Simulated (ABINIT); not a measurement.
**How the form of the self-energy moves the gap of SnS2 (Berndtite-2T)**

Aim: compare treatments of exchange, screening and correlation for the gap of SnS2 (Berndtite-2T).

Method: PBE and many-body steps on it, plane waves, in ABINIT 10.8.3.

The database entry behind the starting cell differs from later determinations by our own check (c about 0.5 % short), so it need not match the best structure at ambient conditions.

### 1. Set-up

Symmetry: P-3m1, No. 164, trigonal system. Conventional cell: a = 3.639 Å, b = 3.639 Å, c = 5.868 Å, α = 90.00°, β = 90.00°, γ = 120.00°. Sn has 6 S at 2.56 Å nearest. S has 3 Sn at 2.56 Å nearest. Farther neighbours and most contacts between anions are not listed.

The cell and positions come from the Crystallography Open Database and are kept as given unless a step says otherwise.

### 2. Empty states on the mesh, 3×3×4 mesh, 237 bands

This step: ABINIT 10.8.3; DFT, PBE, plane waves, norm-conserving pseudopotentials.

The sums over transitions need many empty states on a uniform mesh; this step solves for them.

run.abi

```
acell 3*1.0 Angstrom
rprim 
  3.639000000016 -0.000000000004 0.000000000000
  -1.819500000005 3.151466444388 0.000000000000
  0.000000000000 0.000000000000 5.868000000000
ntypat 2
znucl 50 16
natom 3
typat 1 2 2
xred 
  0.000000000000 0.000000000000 0.000000000000
  0.333333333333 0.666666666667 0.250000000000
  0.666666666667 0.333333333333 0.750000000000
pp_dirpath "pseudos"
pseudos "Sn.upf, S.upf"
ecut 38
ngkpt 3 3 4
nshiftk 1
shiftk 0 0 0
kptopt 1
chksymbreak 0
iscf -2
irdden 1
istwfk *1
nband 237
nbdbuf 20
tolwfr 1e-09
nstep 60
prtvol 0
indata_prefix "in"
outdata_prefix "out"
tmpdata_prefix "tmp"
```

Command:

```console
$ OMP_NUM_THREADS=1 mpirun -n 4 abinit run.abi > log
```

Numbers of over 12 decimals in the logs are rounded to 6 here.

Output:

```text
.Version 10.8.3 of ABINIT. v10.8.2 released Aug 2026.

 Symmetries : space group P-3 m 1 (#164); Bravais hP (primitive hexag.)
[... echo of the input left out ...]
== DATASET  1 ==================================================================
-   mpi_nproc: 4, omp_nthreads: 1 (-1 if OMP is not activated)

--- !DatasetInfo
iteration_state: {dtset: 1, }
dimensions: {natom: 3, nkpt: 10, mband: 237, nsppol: 1, nspinor: 1, nspden: 1, mpw: 5155, }
cutoff_energies: {ecut:  38.0, pawecutdg:  -1.0, }
[...]
4.26658    4.27110    4.27110    4.28566    4.30704    4.31089    4.33935    4.33935
   4.34175    4.34175    4.36272    4.36272    4.36488    4.36576    4.37699    4.37700
   4.37828    4.39666    4.42276    4.42443    4.42877
 prteigrs : prtvol=0 or 1, do not print more k-points.

== END DATASET(S) ==============================================================
================================================================================

 -outvars: echo values of variables after computation  --------
            nband         237
             nkpt          10
          spgroup         164
 [... the other variables as echoed above ...]

 Calculation completed.
```

Wall time 2.9 min (4 MPI ranks of Arm Neoverse V1, shared host); peak memory 0.52 GiB.

Numbers from this step:

```
gap                                                           : 1.733 eV
k of the valence top                                          : 0, 0, 0
k of the conduction bottom                                    : -0.3333, 0, 0.25
least direct gap                                              : 1.967 eV
k points computed                                             : 10
lowest point of the top converged band, above the valence top : 109.5095 eV
```

On this mesh the gap is 1.733 eV.

The density comes from a self-consistent run that is not shown.

### 3. Screening, 3×3×4 mesh, 217 bands, screening to 190.5 eV

The RPA dielectric matrix is built and inverted for each q.

This step: RPA screening on PBE, plane waves, norm-conserving pseudopotentials.

run.abi: that of step 2 with these lines changed.

```diff
@@ -21,10 +21,11 @@
 chksymbreak 0
-iscf -2
-irdden 1
 istwfk *1
-nband 237
-nbdbuf 20
-tolwfr 1e-09
-nstep 60
-prtvol 0
+occopt 1
+irdwfk 1
+optdriver 3
+nband 217
+ecuteps 7
+inclvkb 2
+awtr 1
+symchi 1
 indata_prefix "in"
```

Output:

```text
.Version 10.8.3 of ABINIT. v10.8.2 released Aug 2026.

 Symmetries : space group P-3 m 1 (#164); Bravais hP (primitive hexag.)
[... echo of the input left out ...]
== DATASET  1 ==================================================================
-   mpi_nproc: 4, omp_nthreads: 1 (-1 if OMP is not activated)

--- !DatasetInfo
iteration_state: {dtset: 1, }
dimensions: {natom: 3, nkpt: 10, mband: 217, nsppol: 1, nspinor: 1, nspden: 1, mpw: 5155, }
cutoff_energies: {ecut:  38.0, pawecutdg:  -1.0, }
electrons: {nelect:   3.40000000E+01, charge:   0.00000000E+00, occopt:   1.00000000E+00, tsmear:   1.00000000E-02, }

 SCREENING: Calculation of the susceptibility and dielectric matrices

 Based on a program developped by R.W. Godby, V. Olevano, G. Onida, and L. Reining.
 Incorporated in ABINIT by V. Olevano, G.-M. Rignanese, and M. Torrent.
.Using double precision arithmetic ; gwpc =  8

[... cell and pseudopotentials left out ...]
--------------------------------------------------------------------------------

 ==== K-mesh for the wavefunctions ====
 Number of points in the irreducible wedge :    10
[... list of points left out ...]
 Together with 12 symmetry operations and time-reversal symmetry
 yields    36 points in the full Brillouin Zone.

 ==== Q-mesh for the screening function ====
 Number of points in the irreducible wedge :    10
[... list of points left out ...]
 Together with 12 symmetry operations and time-reversal symmetry
 yields    36 points in the full Brillouin Zone.

 setmesh: FFT mesh size selected  =    24x   24x   45
          total number of points  =        25920

 vcoul_init : cutoff-mode = AUXILIARY_FUNCTION
 q-points for optical limit:   1
     1)      0.000010    0.000020    0.000030

- screening: taking advantage of time-reversal symmetry
- Maximum band index for partially occupied states nbvw = 17
- Remaining bands to be divided among processors   nbcw = 200
- Number of bands treated by each node ~50

 Number of electrons calculated from density =   34.0000; Expected =   34.0000
 average of density, n =  0.074868
 r_s =    1.4719
 omega_plasma =   26.3939 [eV]

 calculating chi0 at frequencies [eV] :
  1    0.000000E+00    0.000000E+00
  2    0.000000E+00    2.639395E+01

--------------------------------------------------------------------------------
  q-point number  1        q = ( 0.000000, 0.000000, 0.000000) [r.l.u.]
--------------------------------------------------------------------------------
[... chi0 elements left out ...]
 For q-point:  0.000010 0.000020 0.000030
  dielectric constant =  10.8522
  dielectric constant without local fields =  12.6282

  Average fulfillment of the sum rule on Im[epsilon] for q-point    1 :     77.72  [%]
[... wings left out ...]
  q-point number  2        q = ( 0.333333, 0.000000, 0.000000) [r.l.u.]
--------------------------------------------------------------------------------
[... chi0 elements left out ...]
  Average fulfillment of the sum rule on Im[epsilon] for q-point    2 :     81.14  [%]

 [... 8 further q-points ...]
```

It took 3 min on 4 MPI ranks; peak memory 1.6 GiB.

This step gave:

```
ε∞ with local fields, on this mesh, along the program's q direction : 10.85
the same without local fields                                       : 12.63
plasma frequency                                                    : 26.39 eV
plane waves in the screening matrix                                 : 391
```

Local fields lower ε∞ by 14 %. On a Γ-centred mesh this coarse the value itself is usually too large, while a short band sum pulls it down.

### 4. G0W0, Godby-Needs plasmon pole

The self-energy is evaluated for the states that the input lists, and the levels follow from it, in one-shot runs by the linearised quasiparticle equation.

This step: G0W0 on PBE, plane waves, norm-conserving pseudopotentials.

run.abi: that of step 3 with these lines changed.

```diff
@@ -24,8 +24,17 @@
 irdwfk 1
-optdriver 3
+optdriver 4
 nband 217
+gwcalctyp 0
+ecutsigx 38
+symsigma 1
+nkptgw 2
+kptgw 
+  0.0000000000 0.0000000000 0.0000000000
+  -0.3333333333 0.0000000000 0.2500000000
+bdgw 
+  15 19
+  16 19
 ecuteps 7
-inclvkb 2
-awtr 1
-symchi 1
+irdscr 1
+ppmodel 1
 indata_prefix "in"
```

Output:

```text
.Version 10.8.3 of ABINIT. v10.8.2 released Aug 2026.

 Symmetries : space group P-3 m 1 (#164); Bravais hP (primitive hexag.)
[... echo of the input left out ...]
== DATASET  1 ==================================================================
-   mpi_nproc: 4, omp_nthreads: 1 (-1 if OMP is not activated)

--- !DatasetInfo
iteration_state: {dtset: 1, }
dimensions: {natom: 3, nkpt: 10, mband: 217, nsppol: 1, nspinor: 1, nspden: 1, mpw: 5155, }
cutoff_energies: {ecut:  38.0, pawecutdg:  -1.0, }
electrons: {nelect:   3.40000000E+01, charge:   0.00000000E+00, occopt:   1.00000000E+00, tsmear:   1.00000000E-02, }

 SIGMA: Calculation of the GW corrections

 Based on a program developped by R.W. Godby, V. Olevano, G. Onida, and L. Reining.
 Incorporated in ABINIT by V. Olevano, G.-M. Rignanese, and M. Torrent.
.Using double precision arithmetic ; gwpc =  8

[... cell and pseudopotentials left out ...]
--------------------------------------------------------------------------------

 ==== K-mesh for the wavefunctions ====
 Number of points in the irreducible wedge :    10
[... list of points left out ...]
 Together with 12 symmetry operations and time-reversal symmetry
 yields    36 points in the full Brillouin Zone.

 ==== Q-mesh for screening function ====
 Number of points in the irreducible wedge :    10
[... list of points left out ...]
 Together with 12 symmetry operations and time-reversal symmetry
 yields    36 points in the full Brillouin Zone.

 vcoul_init : cutoff-mode = AUXILIARY_FUNCTION
 q-points for optical limit:   1
     1)      0.000010    0.000020    0.000030
 setmesh: FFT mesh size selected  =    36x   36x   64
          total number of points  =        82944

 Number of electrons calculated from density =   34.0000; Expected =   34.0000
 average of density, n =  0.074868
 r_s =    1.4719
 omega_plasma =   26.3939 [eV]

 === KS Band Gaps ===
  >>>> For spin  1
   Minimum direct gap =   1.9668 [eV], located at k-point      :   0.0000  0.0000  0.0000
   Fundamental gap    =   1.7326 [eV], Top of valence bands at :   0.0000  0.0000  0.0000
                                       Bottom of conduction at :  -0.3333  0.0000  0.2500
 SIGMA fundamental parameters:
 PLASMON POLE MODEL  1
 number of plane-waves for SigmaX                 5155
 number of plane-waves for SigmaC and W            391
 number of plane-waves for wavefunctions          5155
 number of bands                                   217
 number of independent spin polarizations            1
 number of spinorial components                      1
 number of k-points in IBZ                          10
 number of q-points in IBZ                          10
 number of symmetry operations                      12
 number of k-points in BZ                           36
 number of q-points in BZ                           36
 number of frequencies for dSigma/dE                 9
 frequency step for dSigma/dE [eV]                0.25
 number of omega for Sigma on real axis              0
 max omega for Sigma on real axis  [eV]           0.00
 zcut for avoiding poles [eV]                     0.10

 EPSILON^-1 parameters (SCR file):
 dimension of the eps^-1 matrix on file            391
 dimension of the eps^-1 matrix used               391
 number of plane-waves for wavefunctions          5155
 number of bands                                   217
 number of q-points in IBZ                          10
 number of frequencies                               2
 number of real frequencies                          1
 number of imag frequencies                          1

 matrix elements of self-energy operator (all in [eV])

 Perturbative Calculation

--- !SelfEnergy_ee
iteration_state: {dtset: 1, }
kpoint     : [   0.000,    0.000,    0.000, ]
spin       : 1
KS_gap     :    1.967
QP_gap     :    2.993
Delta_QP_KS:    1.026
data: !SigmaeeData |
     Band     E0 <VxcDFT>   SigX SigC(E0)      Z dSigC/dE  Sig(E)    E-E0       E
       15   4.476 -13.684 -16.146   1.728   0.775  -0.290 -14.253  -0.569   3.906
       16   4.476 -13.684 -16.146   1.728   0.775  -0.290 -14.253  -0.569   3.906
       17   4.862 -13.525 -15.648   1.382   0.780  -0.282 -14.103  -0.578   4.284
       18   6.828 -13.105  -9.127  -3.421   0.804  -0.244 -12.657   0.449   7.277
       19   8.516 -10.945  -6.271  -4.153   0.814  -0.228 -10.521   0.424   8.940

--- !SelfEnergy_ee
iteration_state: {dtset: 1, }
kpoint     : [  -0.333,    0.000,    0.250, ]
spin       : 1
KS_gap     :    2.150
QP_gap     :    3.181
Delta_QP_KS:    1.031
data: !SigmaeeData |
     Band     E0 <VxcDFT>   SigX SigC(E0)      Z dSigC/dE  Sig(E)    E-E0       E
       16   4.028 -13.011 -15.554   1.734   0.779  -0.283 -13.641  -0.630   3.397
       17   4.444 -13.515 -15.948   1.679   0.776  -0.288 -14.100  -0.586   3.858
       18   6.594 -12.705  -8.907  -3.244   0.803  -0.245 -12.260   0.445   7.039
       19   9.768 -11.195  -6.414  -4.249   0.807  -0.239 -10.766   0.429  10.197

== END DATASET(S) ==============================================================
================================================================================

 -outvars: echo values of variables after computation  --------
           etotal      0.0000000000E+00
            nband         217
             nkpt          10
          spgroup         164
 [... the other variables as echoed above ...]

 Calculation completed.
```

Run time: 63 s. Hardware: 4 MPI ranks; peak memory 1.7 GiB.

Numbers from this step:

```yaml
g0w0_gap_on_the_points_computed: 2.755 eV
starting_gap_on_the_mesh: 1.733 eV
k_of_the_valence_top: 0, 0, 0
k_of_the_conduction_bottom: -0.3333, 0, 0.25
z_at_the_valence_top: 0.78
z_at_the_conduction_bottom: 0.803
least_direct_g0w0_gap_on_the_computed_points: 2.993 eV
```

The gap on the mesh goes from 1.73 eV to 2.75 eV, a correction of +1.02 eV.

### 5. G0W0, Hybertsen-Louie plasmon pole

run.abi: that of step 4 with these lines changed.

```diff
@@ -38,3 +38,3 @@
 irdscr 1
-ppmodel 1
+ppmodel 2
 indata_prefix "in"
```

Output:

```text
.Version 10.8.3 of ABINIT. v10.8.2 released Aug 2026.

 Symmetries : space group P-3 m 1 (#164); Bravais hP (primitive hexag.)
[... echo of the input left out ...]
== DATASET  1 ==================================================================
-   mpi_nproc: 4, omp_nthreads: 1 (-1 if OMP is not activated)

--- !DatasetInfo
iteration_state: {dtset: 1, }
dimensions: {natom: 3, nkpt: 10, mband: 217, nsppol: 1, nspinor: 1, nspden: 1, mpw: 5155, }
cutoff_energies: {ecut:  38.0, pawecutdg:  -1.0, }
electrons: {nelect:   3.40000000E+01, charge:   0.00000000E+00, occopt:   1.00000000E+00, tsmear:   1.00000000E-02, }

 SIGMA: Calculation of the GW corrections

 Based on a program developped by R.W. Godby, V. Olevano, G. Onida, and L. Reining.
 Incorporated in ABINIT by V. Olevano, G.-M. Rignanese, and M. Torrent.
.Using double precision arithmetic ; gwpc =  8

[... cell and pseudopotentials left out ...]
--------------------------------------------------------------------------------

 ==== K-mesh for the wavefunctions ====
 Number of points in the irreducible wedge :    10
[... list of points left out ...]
 Together with 12 symmetry operations and time-reversal symmetry
 yields    36 points in the full Brillouin Zone.

 ==== Q-mesh for screening function ====
 Number of points in the irreducible wedge :    10
[... list of points left out ...]
 Together with 12 symmetry operations and time-reversal symmetry
 yields    36 points in the full Brillouin Zone.

 vcoul_init : cutoff-mode = AUXILIARY_FUNCTION
 q-points for optical limit:   1
     1)      0.000010    0.000020    0.000030
 setmesh: FFT mesh size selected  =    36x   36x   64
          total number of points  =        82944

 Number of electrons calculated from density =   34.0000; Expected =   34.0000
[...]
number of omega for Sigma on real axis              0
 max omega for Sigma on real axis  [eV]           0.00
 zcut for avoiding poles [eV]                     0.10

 EPSILON^-1 parameters (SCR file):
 dimension of the eps^-1 matrix on file            391
 dimension of the eps^-1 matrix used               391
 number of plane-waves for wavefunctions          5155
 number of bands                                   217
 number of q-points in IBZ                          10
 number of frequencies                               2
 number of real frequencies                          1
 number of imag frequencies                          1

 matrix elements of self-energy operator (all in [eV])

 Perturbative Calculation

--- !SelfEnergy_ee
iteration_state: {dtset: 1, }
kpoint     : [   0.000,    0.000,    0.000, ]
spin       : 1
KS_gap     :    1.967
QP_gap     :    2.977
Delta_QP_KS:    1.010
data: !SigmaeeData |
     Band     E0 <VxcDFT>   SigX SigC(E0)      Z dSigC/dE  Sig(E)    E-E0       E
       15   4.476 -13.684 -16.146   1.348   0.845  -0.183 -14.626  -0.942   3.534
       16   4.476 -13.684 -16.146   1.348   0.845  -0.183 -14.626  -0.942   3.534
       17   4.862 -13.525 -15.648   0.929   0.845  -0.184 -14.534  -1.008   3.853
[...]
--- !SelfEnergy_ee
iteration_state: {dtset: 1, }
kpoint     : [  -0.333,    0.000,    0.250, ]
spin       : 1
KS_gap     :    2.150
QP_gap     :    3.070
Delta_QP_KS:    0.920
data: !SigmaeeData |
     Band     E0 <VxcDFT>   SigX SigC(E0)      Z dSigC/dE  Sig(E)    E-E0       E
[...]
18   6.594 -12.705  -8.907  -3.839   0.853  -0.172 -12.739  -0.035   6.559
       19   9.768 -11.195  -6.414  -4.616   0.857  -0.167 -11.055   0.141   9.909

== END DATASET(S) ==============================================================
================================================================================

 -outvars: echo values of variables after computation  --------
           etotal      0.0000000000E+00
            nband         217
             nkpt          10
          spgroup         164
 [... the other variables as echoed above ...]

 Calculation completed.
```

Elapsed: 61 s, on 4 MPI ranks; peak memory 1.6 GiB.

Numbers from this step:

```
G0W0 gap on the points computed              : 2.706 eV
starting gap on the mesh                     : 1.733 eV
k of the valence top                         : 0, 0, 0
k of the conduction bottom                   : -0.3333, 0, 0.25
Z at the valence top                         : 0.845
Z at the conduction bottom                   : 0.853
least direct G0W0 gap on the computed points : 2.977 eV
```

Against G0W0 in ABINIT (3×3×4 mesh, 217 bands, screening to 190.5 eV, Godby-Needs plasmon pole), the gap moves by −0.049 eV.

### 6. G0W0, von der Linden-Horsch plasmon pole

run.abi: that of step 5 with these lines changed.

```diff
@@ -38,3 +38,3 @@
 irdscr 1
-ppmodel 2
+ppmodel 3
 indata_prefix "in"
```

Output:

```text
.Version 10.8.3 of ABINIT. v10.8.2 released Aug 2026.

 Symmetries : space group P-3 m 1 (#164); Bravais hP (primitive hexag.)
[... echo of the input left out ...]
== DATASET  1 ==================================================================
-   mpi_nproc: 4, omp_nthreads: 1 (-1 if OMP is not activated)

--- !DatasetInfo
iteration_state: {dtset: 1, }
dimensions: {natom: 3, nkpt: 10, mband: 217, nsppol: 1, nspinor: 1, nspden: 1, mpw: 5155, }
cutoff_energies: {ecut:  38.0, pawecutdg:  -1.0, }
[...]
Band     E0 <VxcDFT>   SigX SigC(E0)      Z dSigC/dE  Sig(E)    E-E0       E
[...]
18   6.594 -12.705  -8.907  -3.737   0.853  -0.172 -12.653   0.052   6.646
       19   9.768 -11.195  -6.414  -4.723   0.860  -0.163 -11.146   0.049   9.818

== END DATASET(S) ==============================================================
================================================================================

 -outvars: echo values of variables after computation  --------
           etotal      0.0000000000E+00
            nband         217
             nkpt          10
          spgroup         164
 [... the other variables as echoed above ...]

 Calculation completed.
```

The job ended after 24 s (4 MPI ranks; peak memory 1.6 GiB).

Numbers from this step:

* G0W0 gap on the points computed: 2.853 eV
* starting gap on the mesh: 1.733 eV
* k of the valence top: 0, 0, 0
* k of the conduction bottom: -0.3333, 0, 0.25
* least direct G0W0 gap on the computed points: 3.082 eV

Against G0W0 in ABINIT (3×3×4 mesh, 217 bands, screening to 190.5 eV, Godby-Needs plasmon pole), the gap moves by +0.098 eV.

(Part 1 of 2 ends here.)

[Paths, hosts, dates, memory and timing lines, banners, echoed tables and standing remarks are left out of the program output.]

[Logs are printed without paths, hosts, clocks, repeated set-up lines and the standing remarks that a program may print on its own settings, such as how far it seeks lower states.]

[Runs of the session that timed out or met a known fault of the program may be left out.]

[Hosts, paths, dates, database ids (printed as entryN), source tags and the programs' standing remarks are cut or masked in the printed files.]

[G0W0 gaps are taken among the corrected bands and points alone; a level outside them can change the order at an edge.]

[Where the unnamed code stands beside ABINIT at settings called matched, ABINIT's density can come from a denser mesh and the files from another edition; pairs whose starting gaps differed by over 0.03 eV were left out, so agreement reads better than it is.]
